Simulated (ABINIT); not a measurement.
# A GW run on PbI2 (P-3m1) in ABINIT, with inputs changed

Aim: change inputs of a GW run on PbI2 (P-3m1) and see what moves.

Calculated with ABINIT 10.8.3; PBE and many-body steps on it, plane waves.

**1. Set-up**

Symmetry: P-3m1, No. 164, trigonal system. The conventional cell has a = 4.555 Å, b = 4.555 Å, c = 6.977 Å, α = 90.00°, β = 90.00°, γ = 120.00°. Pb has 6 I at 3.21 Å nearest. I has 3 Pb at 3.21 Å nearest. Farther neighbours and most contacts between anions are not listed.

The cell and positions come from the Crystallography Open Database and are kept as given unless a step says otherwise. Spin-orbit coupling is left out unless a step names it.

**2. Screening, 3×3×2 mesh, 113 bands, screening to 108.8 eV**

This step: ABINIT 10.8.3; RPA screening on PBE, plane waves, norm-conserving pseudopotentials.

The RPA dielectric matrix is built and inverted for each q.

run.abi

```
acell 3*1.0 Angstrom
rprim 
  4.554999999978 0.000000000005 0.000000000000
  -2.277499999993 3.944745714217 0.000000000000
  0.000000000000 0.000000000000 6.977000000000
ntypat 2
znucl 82 53
natom 3
typat 1 2 2
xred 
  0.000000000000 0.000000000000 0.000000000000
  0.333333333333 0.666666666667 0.265000000000
  0.666666666667 0.333333333333 0.735000000000
pp_dirpath "pseudos"
pseudos "Pb.upf, I.upf"
ecut 34
ngkpt 3 3 2
nshiftk 1
shiftk 0 0 0
kptopt 1
chksymbreak 0
istwfk *1
occopt 1
irdwfk 1
optdriver 3
nband 113
ecuteps 4
inclvkb 2
awtr 1
symchi 1
indata_prefix "in"
outdata_prefix "out"
tmpdata_prefix "tmp"
```

Launch:

```bash
> OMP_NUM_THREADS=1 mpirun -n 4 abinit run.abi > log
```

The log of the run:

```text
.Version 10.8.3 of ABINIT. v10.8.2 released Aug 2026.

 Symmetries : space group P-3 m 1 (#164); Bravais hP (primitive hexag.)
[... echo of the input left out ...]
== DATASET  1 ==================================================================
-   mpi_nproc: 4, omp_nthreads: 1 (-1 if OMP is not activated)

--- !DatasetInfo
iteration_state: {dtset: 1, }
dimensions: {natom: 3, nkpt: 6, mband: 113, nsppol: 1, nspinor: 1, nspden: 1, mpw: 8051, }
cutoff_energies: {ecut:  34.0, pawecutdg:  -1.0, }
electrons: {nelect:   7.20000000E+01, charge:   0.00000000E+00, occopt:   1.00000000E+00, tsmear:   1.00000000E-02, }

 SCREENING: Calculation of the susceptibility and dielectric matrices

 Based on a program developped by R.W. Godby, V. Olevano, G. Onida, and L. Reining.
 Incorporated in ABINIT by V. Olevano, G.-M. Rignanese, and M. Torrent.
.Using double precision arithmetic ; gwpc =  8

[... cell and pseudopotentials left out ...]
--------------------------------------------------------------------------------

 ==== K-mesh for the wavefunctions ====
 Number of points in the irreducible wedge :     6
[... list of points left out ...]
 Together with 12 symmetry operations and time-reversal symmetry
 yields    18 points in the full Brillouin Zone.

 ==== Q-mesh for the screening function ====
 Number of points in the irreducible wedge :     6
[... list of points left out ...]
 Together with 12 symmetry operations and time-reversal symmetry
 yields    18 points in the full Brillouin Zone.

 setmesh: FFT mesh size selected  =    27x   27x   48
          total number of points  =        34992

 vcoul_init : cutoff-mode = AUXILIARY_FUNCTION
 q-points for optical limit:   1
     1)      0.000010    0.000020    0.000030

- screening: taking advantage of time-reversal symmetry
- Maximum band index for partially occupied states nbvw = 36
- Remaining bands to be divided among processors   nbcw = 77
- Number of bands treated by each node ~19

 Number of electrons calculated from density =   72.0000; Expected =   72.0000
 average of density, n =  0.085106
 r_s =    1.4103
 omega_plasma =   28.1407 [eV]

 calculating chi0 at frequencies [eV] :
  1    0.000000E+00    0.000000E+00
  2    0.000000E+00    2.814074E+01

--------------------------------------------------------------------------------
  q-point number  1        q = ( 0.000000, 0.000000, 0.000000) [r.l.u.]
--------------------------------------------------------------------------------
[... chi0 elements left out ...]
 For q-point:  0.000010 0.000020 0.000030
  dielectric constant =   6.0805
  dielectric constant without local fields =   7.5308

  Average fulfillment of the sum rule on Im[epsilon] for q-point    1 :     46.52  [%]
[... wings left out ...]
  q-point number  2        q = ( 0.333333, 0.000000, 0.000000) [r.l.u.]
--------------------------------------------------------------------------------
[... chi0 elements left out ...]
  Average fulfillment of the sum rule on Im[epsilon] for q-point    2 :     51.93  [%]

 [... 4 further q-points ...]
```

It took 58 s on 4 MPI ranks of Intel Xeon Platinum 8488C (Sapphire Rapids), shared host; peak memory 1.4 GiB.

This step gave:

```yaml
eps_infinity_with_local_fields_on_this_mesh_along_the_program_s_q_direction: 6.080
the_same_without_local_fields: 7.531
plasma_frequency: 28.14 eV
plane_waves_in_the_screening_matrix: 311
```

Local fields lower ε∞ by 19 %. On a Γ-centred mesh this coarse the value itself is usually too large, while a short band sum pulls it down.

**3. Base**

The self-energy is evaluated for the states that the input lists, and the levels follow from it, in one-shot runs by the linearised quasiparticle equation.

This step: G0W0 on PBE, plane waves, norm-conserving pseudopotentials.

run.abi: that of step 2 with these lines changed.

```diff
@@ -24,8 +24,17 @@
 irdwfk 1
-optdriver 3
+optdriver 4
 nband 113
+gwcalctyp 0
+ecutsigx 34
+symsigma 1
+nkptgw 2
+kptgw 
+  0.0000000000 0.0000000000 0.5000000000
+  0.0000000000 0.0000000000 0.0000000000
+bdgw 
+  34 39
+  34 39
 ecuteps 4
-inclvkb 2
-awtr 1
-symchi 1
+irdscr 1
+ppmodel 1
 indata_prefix "in"
```

The log of the run:

```text
.Version 10.8.3 of ABINIT. v10.8.2 released Aug 2026.

 Symmetries : space group P-3 m 1 (#164); Bravais hP (primitive hexag.)
[... echo of the input left out ...]
== DATASET  1 ==================================================================
-   mpi_nproc: 4, omp_nthreads: 1 (-1 if OMP is not activated)

--- !DatasetInfo
iteration_state: {dtset: 1, }
dimensions: {natom: 3, nkpt: 6, mband: 113, nsppol: 1, nspinor: 1, nspden: 1, mpw: 8051, }
cutoff_energies: {ecut:  34.0, pawecutdg:  -1.0, }
electrons: {nelect:   7.20000000E+01, charge:   0.00000000E+00, occopt:   1.00000000E+00, tsmear:   1.00000000E-02, }

 SIGMA: Calculation of the GW corrections

 Based on a program developped by R.W. Godby, V. Olevano, G. Onida, and L. Reining.
 Incorporated in ABINIT by V. Olevano, G.-M. Rignanese, and M. Torrent.
.Using double precision arithmetic ; gwpc =  8

[... cell and pseudopotentials left out ...]
--------------------------------------------------------------------------------

 ==== K-mesh for the wavefunctions ====
 Number of points in the irreducible wedge :     6
[... list of points left out ...]
 Together with 12 symmetry operations and time-reversal symmetry
 yields    18 points in the full Brillouin Zone.

 ==== Q-mesh for screening function ====
 Number of points in the irreducible wedge :     6
[... list of points left out ...]
 Together with 12 symmetry operations and time-reversal symmetry
 yields    18 points in the full Brillouin Zone.

 vcoul_init : cutoff-mode = AUXILIARY_FUNCTION
 q-points for optical limit:   1
     1)      0.000010    0.000020    0.000030
 setmesh: FFT mesh size selected  =    40x   40x   72
          total number of points  =       115200

 Number of electrons calculated from density =   72.0000; Expected =   72.0000
 average of density, n =  0.085106
 r_s =    1.4103
 omega_plasma =   28.1407 [eV]

 === KS Band Gaps ===
  >>>> For spin  1
   Minimum direct gap =   2.2338 [eV], located at k-point      :   0.0000  0.0000  0.5000
   Fundamental gap    =   2.2338 [eV], Top of valence bands at :   0.0000  0.0000  0.5000
                                       Bottom of conduction at :   0.0000  0.0000  0.5000
 SIGMA fundamental parameters:
 PLASMON POLE MODEL  1
 number of plane-waves for SigmaX                 8051
 number of plane-waves for SigmaC and W            311
 number of plane-waves for wavefunctions          8051
 number of bands                                   113
 number of independent spin polarizations            1
 number of spinorial components                      1
 number of k-points in IBZ                           6
 number of q-points in IBZ                           6
 number of symmetry operations                      12
 number of k-points in BZ                           18
 number of q-points in BZ                           18
 number of frequencies for dSigma/dE                 9
 frequency step for dSigma/dE [eV]                0.25
 number of omega for Sigma on real axis              0
 max omega for Sigma on real axis  [eV]           0.00
 zcut for avoiding poles [eV]                     0.10

 EPSILON^-1 parameters (SCR file):
 dimension of the eps^-1 matrix on file            311
 dimension of the eps^-1 matrix used               311
 number of plane-waves for wavefunctions          8051
 number of bands                                   113
 number of q-points in IBZ                           6
 number of frequencies                               2
 number of real frequencies                          1
 number of imag frequencies                          1

 matrix elements of self-energy operator (all in [eV])

 Perturbative Calculation

--- !SelfEnergy_ee
iteration_state: {dtset: 1, }
kpoint     : [   0.000,    0.000,    0.500, ]
spin       : 1
KS_gap     :    2.234
QP_gap     :    2.985
Delta_QP_KS:    0.751
data: !SigmaeeData |
     Band     E0 <VxcDFT>   SigX SigC(E0)      Z dSigC/dE  Sig(E)    E-E0       E
       34   3.214 -13.619 -16.284   2.228   0.797  -0.255 -13.968  -0.349   2.865
       35   3.214 -13.619 -16.284   2.228   0.797  -0.255 -13.968  -0.349   2.865
       36   3.966 -13.941 -15.803   1.674   0.805  -0.242 -14.092  -0.151   3.815
       37   6.200  -9.978  -6.277  -2.975   0.827  -0.210  -9.378   0.600   6.799
       38   7.163 -10.948  -7.106  -2.885   0.821  -0.218 -10.163   0.785   7.948
       39   7.163 -10.948  -7.106  -2.885   0.821  -0.218 -10.163   0.785   7.948

--- !SelfEnergy_ee
iteration_state: {dtset: 1, }
kpoint     : [   0.000,    0.000,    0.000, ]
spin       : 1
KS_gap     :    3.192
QP_gap     :    4.106
Delta_QP_KS:    0.915
data: !SigmaeeData |
     Band     E0 <VxcDFT>   SigX SigC(E0)      Z dSigC/dE  Sig(E)    E-E0       E
[...]
37   6.445 -10.167  -6.467  -2.938   0.824  -0.214  -9.539   0.628   7.073
       38   7.346 -11.220  -7.300  -2.916   0.819  -0.221 -10.398   0.822   8.169
       39   7.346 -11.220  -7.300  -2.916   0.819  -0.221 -10.398   0.822   8.169

== END DATASET(S) ==============================================================
================================================================================

 -outvars: echo values of variables after computation  --------
           etotal      0.0000000000E+00
            nband         113
             nkpt           6
          spgroup         164
 [... the other variables as echoed above ...]

 Calculation completed.
```

The job ended after 15 s (4 MPI ranks; peak memory 1.2 GiB).

Numbers from this step:

```
G0W0 gap on the points computed              : 2.984 eV
starting gap on the mesh                     : 2.234 eV
k of the valence top                         : 0, 0, 0.5
k of the conduction bottom                   : 0, 0, 0.5
Z at the valence top                         : 0.805
Z at the conduction bottom                   : 0.827
least direct G0W0 gap on the computed points : 2.984 eV
```

The gap on the mesh goes from 2.23 eV to 2.98 eV, a correction of +0.75 eV.

**4. Fewer bands in the self-energy**

run.abi: that of step 3 with these lines changed.

```diff
@@ -25,3 +25,3 @@
 optdriver 4
-nband 113
+nband 46
 gwcalctyp 0
```

The log of the run:

```text
.Version 10.8.3 of ABINIT. v10.8.2 released Aug 2026.

 Symmetries : space group P-3 m 1 (#164); Bravais hP (primitive hexag.)
[... echo of the input left out ...]
== DATASET  1 ==================================================================
-   mpi_nproc: 4, omp_nthreads: 1 (-1 if OMP is not activated)

--- !DatasetInfo
iteration_state: {dtset: 1, }
dimensions: {natom: 3, nkpt: 6, mband: 46, nsppol: 1, nspinor: 1, nspden: 1, mpw: 8051, }
cutoff_energies: {ecut:  34.0, pawecutdg:  -1.0, }
electrons: {nelect:   7.20000000E+01, charge:   0.00000000E+00, occopt:   1.00000000E+00, tsmear:   1.00000000E-02, }

 SIGMA: Calculation of the GW corrections

 Based on a program developped by R.W. Godby, V. Olevano, G. Onida, and L. Reining.
 Incorporated in ABINIT by V. Olevano, G.-M. Rignanese, and M. Torrent.
.Using double precision arithmetic ; gwpc =  8

[... cell and pseudopotentials left out ...]
--------------------------------------------------------------------------------

 ==== K-mesh for the wavefunctions ====
 Number of points in the irreducible wedge :     6
[... list of points left out ...]
 Together with 12 symmetry operations and time-reversal symmetry
 yields    18 points in the full Brillouin Zone.

 ==== Q-mesh for screening function ====
 Number of points in the irreducible wedge :     6
[... list of points left out ...]
 Together with 12 symmetry operations and time-reversal symmetry
 yields    18 points in the full Brillouin Zone.

 vcoul_init : cutoff-mode = AUXILIARY_FUNCTION
 q-points for optical limit:   1
     1)      0.000010    0.000020    0.000030
 setmesh: FFT mesh size selected  =    40x   40x   72
          total number of points  =       115200

 Number of electrons calculated from density =   72.0000; Expected =   72.0000
[...]
number of omega for Sigma on real axis              0
 max omega for Sigma on real axis  [eV]           0.00
 zcut for avoiding poles [eV]                     0.10

 EPSILON^-1 parameters (SCR file):
 dimension of the eps^-1 matrix on file            311
 dimension of the eps^-1 matrix used               311
 number of plane-waves for wavefunctions          8051
 number of bands                                   113
 number of q-points in IBZ                           6
 number of frequencies                               2
 number of real frequencies                          1
 number of imag frequencies                          1

 matrix elements of self-energy operator (all in [eV])

 Perturbative Calculation

--- !SelfEnergy_ee
iteration_state: {dtset: 1, }
kpoint     : [   0.000,    0.000,    0.500, ]
spin       : 1
KS_gap     :    2.234
QP_gap     :    2.826
Delta_QP_KS:    0.592
data: !SigmaeeData |
     Band     E0 <VxcDFT>   SigX SigC(E0)      Z dSigC/dE  Sig(E)    E-E0       E
       34   3.214 -13.619 -16.284   3.423   0.814  -0.228 -13.002   0.617   3.831
       35   3.214 -13.619 -16.284   3.423   0.814  -0.228 -13.002   0.617   3.831
       36   3.966 -13.941 -15.803   2.883   0.823  -0.215 -13.100   0.840   4.806
[...]
--- !SelfEnergy_ee
iteration_state: {dtset: 1, }
kpoint     : [   0.000,    0.000,    0.000, ]
spin       : 1
KS_gap     :    3.192
QP_gap     :    4.005
Delta_QP_KS:    0.813
data: !SigmaeeData |
     Band     E0 <VxcDFT>   SigX SigC(E0)      Z dSigC/dE  Sig(E)    E-E0       E
[...]
38   7.346 -11.220  -7.300  -1.632   0.842  -0.188  -9.293   1.927   9.273
       39   7.346 -11.220  -7.300  -1.632   0.842  -0.188  -9.293   1.927   9.273

== END DATASET(S) ==============================================================
================================================================================

 -outvars: echo values of variables after computation  --------
           etotal      0.0000000000E+00
            nband          46
             nkpt           6
          spgroup         164
 [... the other variables as echoed above ...]

 Calculation completed.
```

Wall time 9.7 s (4 MPI ranks); peak memory 1.1 GiB; 36 s of CPU time.

Numbers from this step:

```
G0W0 gap on the points computed              : 2.826 eV
starting gap on the mesh                     : 2.234 eV
k of the valence top                         : 0, 0, 0.5
k of the conduction bottom                   : 0, 0, 0.5
Z at the valence top                         : 0.823
Z at the conduction bottom                   : 0.844
least direct G0W0 gap on the computed points : 2.826 eV
```

**5. No symmetry in the self-energy**

run.abi: that of step 4 with these lines changed.

```diff
@@ -25,6 +25,6 @@
 optdriver 4
-nband 46
+nband 113
 gwcalctyp 0
 ecutsigx 34
-symsigma 1
+symsigma 0
 nkptgw 2
```

The log of the run:

```text
.Version 10.8.3 of ABINIT. v10.8.2 released Aug 2026.

 Symmetries : space group P-3 m 1 (#164); Bravais hP (primitive hexag.)
[... echo of the input left out ...]
== DATASET  1 ==================================================================
-   mpi_nproc: 4, omp_nthreads: 1 (-1 if OMP is not activated)

--- !DatasetInfo
iteration_state: {dtset: 1, }
dimensions: {natom: 3, nkpt: 6, mband: 113, nsppol: 1, nspinor: 1, nspden: 1, mpw: 8051, }
cutoff_energies: {ecut:  34.0, pawecutdg:  -1.0, }
[...]
Band     E0 <VxcDFT>   SigX SigC(E0)      Z dSigC/dE  Sig(E)    E-E0       E
[...]
38   7.346 -11.220  -7.300  -2.916   0.819  -0.221 -10.398   0.822   8.169
       39   7.346 -11.220  -7.300  -2.916   0.819  -0.221 -10.398   0.823   8.169

== END DATASET(S) ==============================================================
================================================================================

 -outvars: echo values of variables after computation  --------
           etotal      0.0000000000E+00
            nband         113
             nkpt           6
          spgroup         164
 [... the other variables as echoed above ...]

 Calculation completed.
```

Elapsed: 35 s, on 4 MPI ranks; peak memory 1.2 GiB.

Numbers from this step:

```yaml
g0w0_gap_on_the_points_computed: 2.984 eV
starting_gap_on_the_mesh: 2.234 eV
k_of_the_valence_top: 0, 0, 0.5
k_of_the_conduction_bottom: 0, 0, 0.5
least_direct_g0w0_gap_on_the_computed_points: 2.984 eV
```

Against G0W0 in ABINIT (3×3×2 mesh, 113 bands, screening to 108.8 eV, Godby-Needs plasmon pole), the gap moves by +0.000 eV.

**6. Broadening of the poles**

run.abi: that of step 5 with these lines changed.

```diff
@@ -28,3 +28,3 @@
 ecutsigx 34
-symsigma 0
+symsigma 1
 nkptgw 2
@@ -39,2 +39,3 @@
 ppmodel 1
+zcut 0.5 eV
 indata_prefix "in"
```

The log of the run:

```text
.Version 10.8.3 of ABINIT. v10.8.2 released Aug 2026.

 Symmetries : space group P-3 m 1 (#164); Bravais hP (primitive hexag.)
[... echo of the input left out ...]
== DATASET  1 ==================================================================
-   mpi_nproc: 4, omp_nthreads: 1 (-1 if OMP is not activated)

--- !DatasetInfo
iteration_state: {dtset: 1, }
dimensions: {natom: 3, nkpt: 6, mband: 113, nsppol: 1, nspinor: 1, nspden: 1, mpw: 8051, }
cutoff_energies: {ecut:  34.0, pawecutdg:  -1.0, }
[...]
Band     E0 <VxcDFT>   SigX SigC(E0)      Z dSigC/dE  Sig(E)    E-E0       E
[...]
38   7.346 -11.220  -7.300  -2.916   0.819  -0.221 -10.398   0.823   8.169
       39   7.346 -11.220  -7.300  -2.916   0.819  -0.221 -10.398   0.823   8.169

== END DATASET(S) ==============================================================
================================================================================

 -outvars: echo values of variables after computation  --------
           etotal      0.0000000000E+00
            nband         113
             nkpt           6
          spgroup         164
 [... the other variables as echoed above ...]

 Calculation completed.
```

Wall time 19 s (4 MPI ranks); peak memory 1.2 GiB; 74 s of CPU time.

Numbers from this step:

* G0W0 gap on the points computed: 2.984 eV
* starting gap on the mesh: 2.234 eV
* k of the valence top: 0, 0, 0.5
* k of the conduction bottom: 0, 0, 0.5
* least direct G0W0 gap on the computed points: 2.984 eV

Against G0W0 in ABINIT (3×3×2 mesh, 113 bands, screening to 108.8 eV, Godby-Needs plasmon pole), the gap moves by +0.000 eV.

[end of part 1 of 2]

[Paths, hosts, dates, memory and timing lines, banners, echoed tables and standing remarks are left out of the program output.]

[Logs are printed without paths, hosts, clocks, repeated set-up lines and the standing remarks that a program may print on its own settings, such as how far it seeks lower states.]

[Runs of the session that timed out or met a known fault of the program may be left out.]

[Hosts, paths, dates, database ids (printed as entryN), source tags and the programs' standing remarks are cut or masked in the printed files.]

[G0W0 gaps are taken among the corrected bands and points alone; a level outside them can change the order at an edge.]

[Where the unnamed code stands beside ABINIT at settings called matched, ABINIT's density can come from a denser mesh and the files from another edition; pairs whose starting gaps differed by over 0.03 eV were left out, so agreement reads better than it is.]
